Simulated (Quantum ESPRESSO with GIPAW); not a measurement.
## 19F and 205Tl NMR of TlF, calculated

Wanted: NMR shieldings for each site of TlF.

Main program and level: Quantum ESPRESSO with GIPAW 8.0dev (patched build); DFT, PBEsol, plane-wave PAW (pslibrary 1.0.0 recipes), scalar-relativistic, GIPAW; a patched development version of the program.

## 1. The starting structure

Symmetry: Fm-3m, No. 225, cubic system. Conventional cell: a = 5.548 Å, b = 5.548 Å, c = 5.548 Å, α = 90.00°, β = 90.00°, γ = 90.00°. Tl has 6 F at 2.77 Å nearest. Nearest to F lie 6 Tl at 2.77 Å. Farther neighbours and most contacts between anions are not listed.

The cell is a computed entry of the Materials Project; it need not be the form that is stable at ambient conditions.

A relaxation of the atoms beforehand (Quantum ESPRESSO with GIPAW) moved none by more than 0.003 Å.

## 2. Ground state

GIPAW is a response on top of the ground state, so the wavefunctions come first. Their errors pass straight into the induced current, hence the tight threshold. No empty states are asked for: the response is solved without them. The mesh has a spacing of 0.22 Å⁻¹ at most. The PAW files were made with ld1.x from the pslibrary 1.0.0 recipes, with GIPAW reconstruction switched on (the recipe of F slightly mended, as the packaged one fails to give a sound file).

Input file scf.in:

```
&control
  calculation = 'scf'
  prefix = 'x'
  outdir = './tmp/'
  pseudo_dir = './'
/
&system
  ibrav = 0
  nat = 2
  ntyp = 2
  ecutwfc = 55
  ecutrho = 330
  nbnd = 10
/
&electrons
  conv_thr = 1.0d-10
  mixing_beta = 0.7
  electron_maxstep = 100
/
ATOMIC_SPECIES
  Tl 204.380 Tl.pbesol-dn-kjpaw_psl.1.0.0-gipaw.UPF
  F 18.998 F.pbesol-n-kjpaw_psl.1.0.0-gipaw.UPF
CELL_PARAMETERS angstrom
  0.00000000 2.77412215 2.77412215
  2.77412215 0.00000000 2.77412215
  2.77412215 2.77412215 0.00000000
ATOMIC_POSITIONS crystal
  Tl 0.00000000 0.00000000 0.00000000
  F 0.50000000 0.50000000 0.50000000
K_POINTS automatic
  9 9 9 0 0 0
```

Started as:

```
mpirun -np 4 pw.x -nk 4 -in scf.in > scf.out
```

The program printed:

```text
using ibrav=0 with symmetry is DISCOURAGED, use correct ibrav instead

     bravais-lattice index     =            0
     lattice parameter (alat)  =       7.4138  a.u.
     unit-cell volume          =     288.1399 (a.u.)^3
     number of atoms/cell      =            2
     number of atomic types    =            2
     number of electrons       =        20.00
     number of Kohn-Sham states=           10
     kinetic-energy cutoff     =      55.0000  Ry
     charge density cutoff     =     330.0000  Ry
     scf convergence threshold =      1.0E-10
     mixing beta               =       0.7000
     number of iterations used =            8  plain     mixing
     Exchange-correlation= SLA-PW-PSX-PSC
                           (   1   4  10   8   0   0   0)
[...]
Tl               13.00   204.38000     Tl( 1.00)
     F                 7.00    18.99800     F ( 1.00)

     48 Sym. Ops., with inversion, found
[...]
number of k points=    35
[...]
Dense  grid:    29123 G-vectors     FFT dimensions: (  45,  45,  45)

     Smooth grid:    16049 G-vectors     FFT dimensions: (  36,  36,  36)

     Check: negative core charge=   -0.000001

     Initial potential from superposition of free atoms

     starting charge      19.9956, renormalised to      20.0000
     Starting wfcs are   13 randomized atomic wfcs

     Self-consistent Calculation

     iteration #  1     ecut=    55.00 Ry     beta= 0.70
     Davidson diagonalization with overlap
     ethr =  1.00E-02,  avg # of iterations =  1.0

     total energy              =    -884.54378750 Ry
     estimated scf accuracy    <       0.30043553 Ry

     iteration #  2     ecut=    55.00 Ry     beta= 0.70
     Davidson diagonalization with overlap
     ethr =  1.50E-03,  avg # of iterations =  4.3

     total energy              =    -884.53993948 Ry
     estimated scf accuracy    <       0.86019883 Ry

     iteration #  3     ecut=    55.00 Ry     beta= 0.70
     Davidson diagonalization with overlap
     ethr =  1.50E-03,  avg # of iterations =  3.0

     total energy              =    -884.70351632 Ry
     estimated scf accuracy    <       0.00246958 Ry

[...]
total energy              =    -884.70484939 Ry
[...]
iteration # 13     ecut=    55.00 Ry     beta= 0.70
     Davidson diagonalization with overlap
     ethr =  9.44E-11,  avg # of iterations =  2.7

     total energy              =    -884.70484940 Ry
     estimated scf accuracy    <          1.6E-09 Ry

     iteration # 14     ecut=    55.00 Ry     beta= 0.70
     Davidson diagonalization with overlap
     ethr =  8.04E-12,  avg # of iterations =  3.4

     End of self-consistent calculation
     [one-electron energies left out]

!    total energy              =    -884.70484940 Ry
     total all-electron energy =    -40680.395324 Ry
     estimated scf accuracy    <          3.4E-11 Ry

     The total energy is the sum of the following terms:
     one-electron contribution =     -43.20309801 Ry
     hartree contribution      =      38.83028912 Ry
     xc contribution           =     -41.56557870 Ry
     ewald contribution        =    -114.24605718 Ry
     one-center paw contrib.   =    -724.52040463 Ry

     convergence has been achieved in  14 iterations
[...]
JOB DONE.
```

Wall time 5.1 s (4 MPI ranks of AMD EPYC 9B45 (Zen 5), shared host); peak memory 0.44 GiB; 20 s of CPU time.

It converged in 14 cycles to an estimated accuracy of 3e-11 Ry, on 35 irreducible k-points.

## 3. Shieldings

A uniform field breaks periodicity, so gipaw.x applies it as a wave of small q and takes the limit. It solves for the first-order states, builds the induced current and gets the field at each nucleus by Biot–Savart; the PAW spheres add what the smooth waves miss near the nuclei. pawproj makes the reconstruction use the PAW data sets' own projectors.

Input file nmr.in:

```
&inputgipaw
  job = 'nmr'
  prefix = 'x'
  tmp_dir = './tmp/'
  restart_mode = 'from_scratch'
  verbosity = 'low'
  q_gipaw = 0.01
  spline_ps = .true.
  conv_threshold = 1.0d-11
  use_nmr_macroscopic_shape = .false.
  pawproj(1) = .true.
  pawproj(2) = .true.
/
```

Started as:

```
mpirun -np 4 gipaw.x -in nmr.in > nmr.out
```

The program printed:

```text
[banner, memory and clock lines left out]
[a note of our patched build left out]

     Parallelizing q-star over 1 images

     IMPORTANT: XC functional enforced from input :
     Exchange-correlation= PBESOL
                           (   1   4  10   8   0   0   0)
     Any further DFT definition will be discarded
     Please, verify this is what you really want

     Check: negative core charge=   -0.000001
[...]
alpha_pv=     41.7100 eV

     spline_ps is .false., expect some extrapolation errors

     q-space interpolation up to    66.00 Rydberg

     GIPAW job: nmr
     NMR macroscopic correction: no
[...]
Computing the magnetic susceptibility     isolve=0    ethr=  0.1000E-10
     Starting from scratch
     k-point #    1 of    35      pool #  1    cpu time:       0.7
[...]
End of magnetic susceptibility calculation

     f-sum rule (1st term):
           -18.3999          0.0000          0.0000
             0.0000        -18.3999          0.0000
             0.0000          0.0000        -18.3999

     f-sum rule (2nd term):
            -0.3645         -0.0000          0.0000
            -0.0000         -0.3645          0.0000
             0.0000          0.0000         -0.3645

     f-sum rule (should be   -18.7616):
           -18.7644          0.0000          0.0000
             0.0000        -18.7644          0.0000
             0.0000          0.0000        -18.7644

[... susceptibilities left out ...]
     Contributions to the NMR chemical shifts: -------------------------------

     Macroscopic shape contribution in ppm:                    0.00
             0.0000          0.0000          0.0000
             0.0000          0.0000          0.0000
             0.0000          0.0000          0.0000

     Core contribution in ppm:

     Atom  1  Tl  pos: (  0.000000  0.000000  0.000000)  core sigma:       10872.06
     Atom  2  F   pos: (  0.707107  0.707107  0.707107)  core sigma:         305.83

     Bare contribution in ppm:

     Atom  1  Tl  pos: (  0.000000  0.000000  0.000000)  bare sigma:         128.02
[...]
Atom  2  F   pos: (  0.707107  0.707107  0.707107)  bare sigma:          62.84
[...]
Diamagnetic contribution in ppm:

     Atom  1  Tl  pos: (  0.000000  0.000000  0.000000)  dia sigma:          31.74
[...]
Atom  2  F   pos: (  0.707107  0.707107  0.707107)  dia sigma:          42.38
[...]
Paramagnetic contribution in ppm:

     Atom  1  Tl  pos: (  0.000000  0.000000  0.000000)  para sigma:         405.08
[...]
Atom  2  F   pos: (  0.707107  0.707107  0.707107)  para sigma:         106.16
[...]
Paramagnetic US occ-occ contribution in ppm:

     Atom  1  Tl  pos: (  0.000000  0.000000  0.000000)  para_oo sigma:          -4.16
[...]
Atom  2  F   pos: (  0.707107  0.707107  0.707107)  para_oo sigma:           0.10
[...]
Paramagnetic US L_R Q_R contribution in ppm:

     Atom  1  Tl  pos: (  0.000000  0.000000  0.000000)  para_lq sigma:       -2030.23
[...]
Atom  2  F   pos: (  0.707107  0.707107  0.707107)  para_lq sigma:        -355.97
[...]
Total NMR chemical shifts in ppm: ---------------------------------------
     (adopting the Simpson convention for anisotropy and asymmetry)-----------

     Atom  1  Tl  pos: (  0.000000  0.000000  0.000000)  Total sigma:        9402.52
          9402.5204          0.0000          0.0000
             0.0000       9402.5204          0.0000
            -0.0000          0.0000       9402.5204

     Tl      1    anisotropy:      0.00    eta:    0.0000
[...]
Atom  2  F   pos: (  0.707107  0.707107  0.707107)  Total sigma:         161.33
           161.3326          0.0000         -0.0000
             0.0000        161.3326         -0.0000
            -0.0000         -0.0000        161.3326

     F       2    anisotropy:      0.00    eta:    0.0000
[...]
```

The job ended after 37 s (4 MPI ranks; peak memory 0.29 GiB).

The f-sum rule is met to 0.0028 of 18.8 (0.01 %). Converged shieldings require that this miss be small, but a small miss does not prove them.

From the symmetric part of each tensor, with principal values σ11 ≤ σ22 ≤ σ33: σ_iso is their mean, the span is σ33 − σ11 and the skew 3(σ_iso − σ22)/span. (gipaw.x prints an anisotropy in another convention.)

```tsv
site	atom no.	atoms in cell	σ_iso (ppm)	span (ppm)	skew
Tl	1	1	9403	0	-
F	2	1	161.3	0.0	-
```

The macroscopic shape term is switched off. For a spherical sample the valence susceptibility of this run would add about 12 ppm to every site, a rough estimate, since the susceptibility converges slowly and lacks part of the PAW terms. Differences within the crystal don't depend on it, but shieldings of different compounds can't be compared to better than a few ppm without it.

Tl and F sit on cubic site symmetry, where the tensor must be isotropic.

## 4. From shieldings to shifts

Covalently bonded atoms count as neighbours within 1.18 times the sum of their radii. Otherwise a cation's neighbours lie within 1.2 times its shortest bond (1.3 for large cations, each anion's radius taken off where they differ), and an anion's are the cations that count it.

```tsv
site	atom no.	atoms in cell	surroundings	bonds (Å)	σ_iso (ppm)
Tl	1	1	TlF6	2.774	9403
F	2	1	bound to Tl6	2.774	161.3
```

## 5. What the settings change

Each row names what was changed: another mesh tests the sampling of the zone; another functional shows how far the paramagnetic term hangs on the exchange-correlation form.

Changes of σ_iso (ppm) against the run above (PBEsol, cutoffs 55 and 330 Ry, mesh 9×9×9, 2.8 min). Times are CPU times of pw.x and gipaw.x together, on 4 MPI ranks of AMD EPYC 9B45 (Zen 5), shared host; on a shared host they are rough. A run is marked as doubtful where the f-sum miss passes 0.015 electrons, or that much for each three atoms in larger cells (with Tl, Pb, Hg, Bi or Sn a third of that, or a mesh spacing over 0.26 Å⁻¹), or where the susceptibility is unphysically large.

```tsv
run	CPU time	f-sum miss	Tl	F
mesh 11×11×11	4.1 min	0.0028	-0.2	-0.8
LDA	2.6 min	0.0028	-40.4	-7.6
mesh 5×5×5 (marked)	56 s	0.0078	+4.1	+49.9
```

The largest move is +49.9 ppm, on F, from mesh 5×5×5.

## 6. What goes wrong with a poor setting

For contrast, the same job on a spoilt input.

Changes to nmr.in since step 3:

```diff
@@ -6,3 +6,3 @@
   verbosity = 'low'
-  q_gipaw = 0.01
+  q_gipaw = 1.0d-06
   spline_ps = .true.
```

The program printed:

```text
[banner, memory and clock lines left out]
[a note of our patched build left out]

     Parallelizing q-star over 1 images

     IMPORTANT: XC functional enforced from input :
     Exchange-correlation= PBESOL
                           (   1   4  10   8   0   0   0)
     Any further DFT definition will be discarded
     Please, verify this is what you really want

     Check: negative core charge=   -0.000001
[...]
alpha_pv=     41.7100 eV

     spline_ps is .false., expect some extrapolation errors

     q-space interpolation up to    66.00 Rydberg

     GIPAW job: nmr
     NMR macroscopic correction: no
[...]
Computing the magnetic susceptibility     isolve=0    ethr=  0.1000E-10
     Starting from scratch
     k-point #    1 of    35      pool #  1    cpu time:       0.7
[...]
End of magnetic susceptibility calculation

     f-sum rule (1st term):
           -18.3999          0.0000          0.0000
             0.0000        -18.3999          0.0000
             0.0000          0.0000        -18.3999

[...]
Paramagnetic contribution in ppm:

     Atom  1  Tl  pos: (  0.000000  0.000000  0.000000)  para sigma:       -5668.20
[...]
Atom  2  F   pos: (  0.707107  0.707107  0.707107)  para sigma:         485.94
[...]
Paramagnetic US occ-occ contribution in ppm:

     Atom  1  Tl  pos: (  0.000000  0.000000  0.000000)  para_oo sigma:         108.42
[...]
Atom  2  F   pos: (  0.707107  0.707107  0.707107)  para_oo sigma:          -2.71
[...]
Paramagnetic US L_R Q_R contribution in ppm:

     Atom  1  Tl  pos: (  0.000000  0.000000  0.000000)  para_lq sigma:       -2030.23
[...]
Atom  2  F   pos: (  0.707107  0.707107  0.707107)  para_lq sigma:        -355.97
[...]
Total NMR chemical shifts in ppm: ---------------------------------------
     (adopting the Simpson convention for anisotropy and asymmetry)-----------

     Atom  1  Tl  pos: (  0.000000  0.000000  0.000000)  Total sigma:        3170.74
[...]
Tl      1    anisotropy:     -0.00    eta:    0.0000
[...]
Atom  2  F   pos: (  0.707107  0.707107  0.707107)  Total sigma:         634.18
[...]
F       2    anisotropy:     -0.00    eta:    0.0000
[...]
```

Wall time 34 s (4 MPI ranks); peak memory 0.29 GiB; 2.3 min of CPU time.

The run ends without an error, but the fault (a field wave vector far too short) moves σ_iso of Tl by -6231.8 ppm (both without the shape term); the f-sum rule is missed by 0.0028 electrons. Its numbers are not to be used. The result is a difference divided by q, so numerical noise grows.

## 7. Outcome

```
19F shielding without shape term   : 161.3 ppm
205Tl shielding without shape term : 9403 ppm
```

What this shows: 19F has one site (bound to Tl6), with isotropic shielding 161.3 ppm (shape term left out). A shift needs a reference, δ = σ_ref − σ, fixed on measured compounds; for 19F of this kind at this level too few were at hand, or they scattered too widely about a line, so none is given. Going to mesh 11×11×11 changes no isotropic shielding by more than 0.79 ppm, so the main run is converged in that respect. A higher cutoff was not carried through on these files. The largest change with the functional is 40.4 ppm in absolute shielding; part of that drops out once each functional has its own reference line. Spin-orbit coupling is missing, which matters for Tl and for the light atoms bound to such centres. The scalar-relativistic files are used with non-relativistic response operators, which weighs most on the heavy atoms' own shieldings. This build of gipaw.x prints that it is not audited and that its numbers are no references by themselves. It also reports spline_ps as false although the input sets it; why was not traced.

[Banner, clock, file and message-heading lines were taken out of the pw.x and gipaw.x logs.]

[Logs are printed without paths, hosts, clocks, repeated set-up lines and the standing remarks that a program may print on its own settings, such as how far it seeks lower states.]

[Hosts, paths, dates, database ids (printed as entryN), source tags and the programs' standing remarks are cut or masked in the printed files.]

[Where no reference line passes its bar on scatter, no shift is given, so a measured shift of this compound may stand uncompared.]
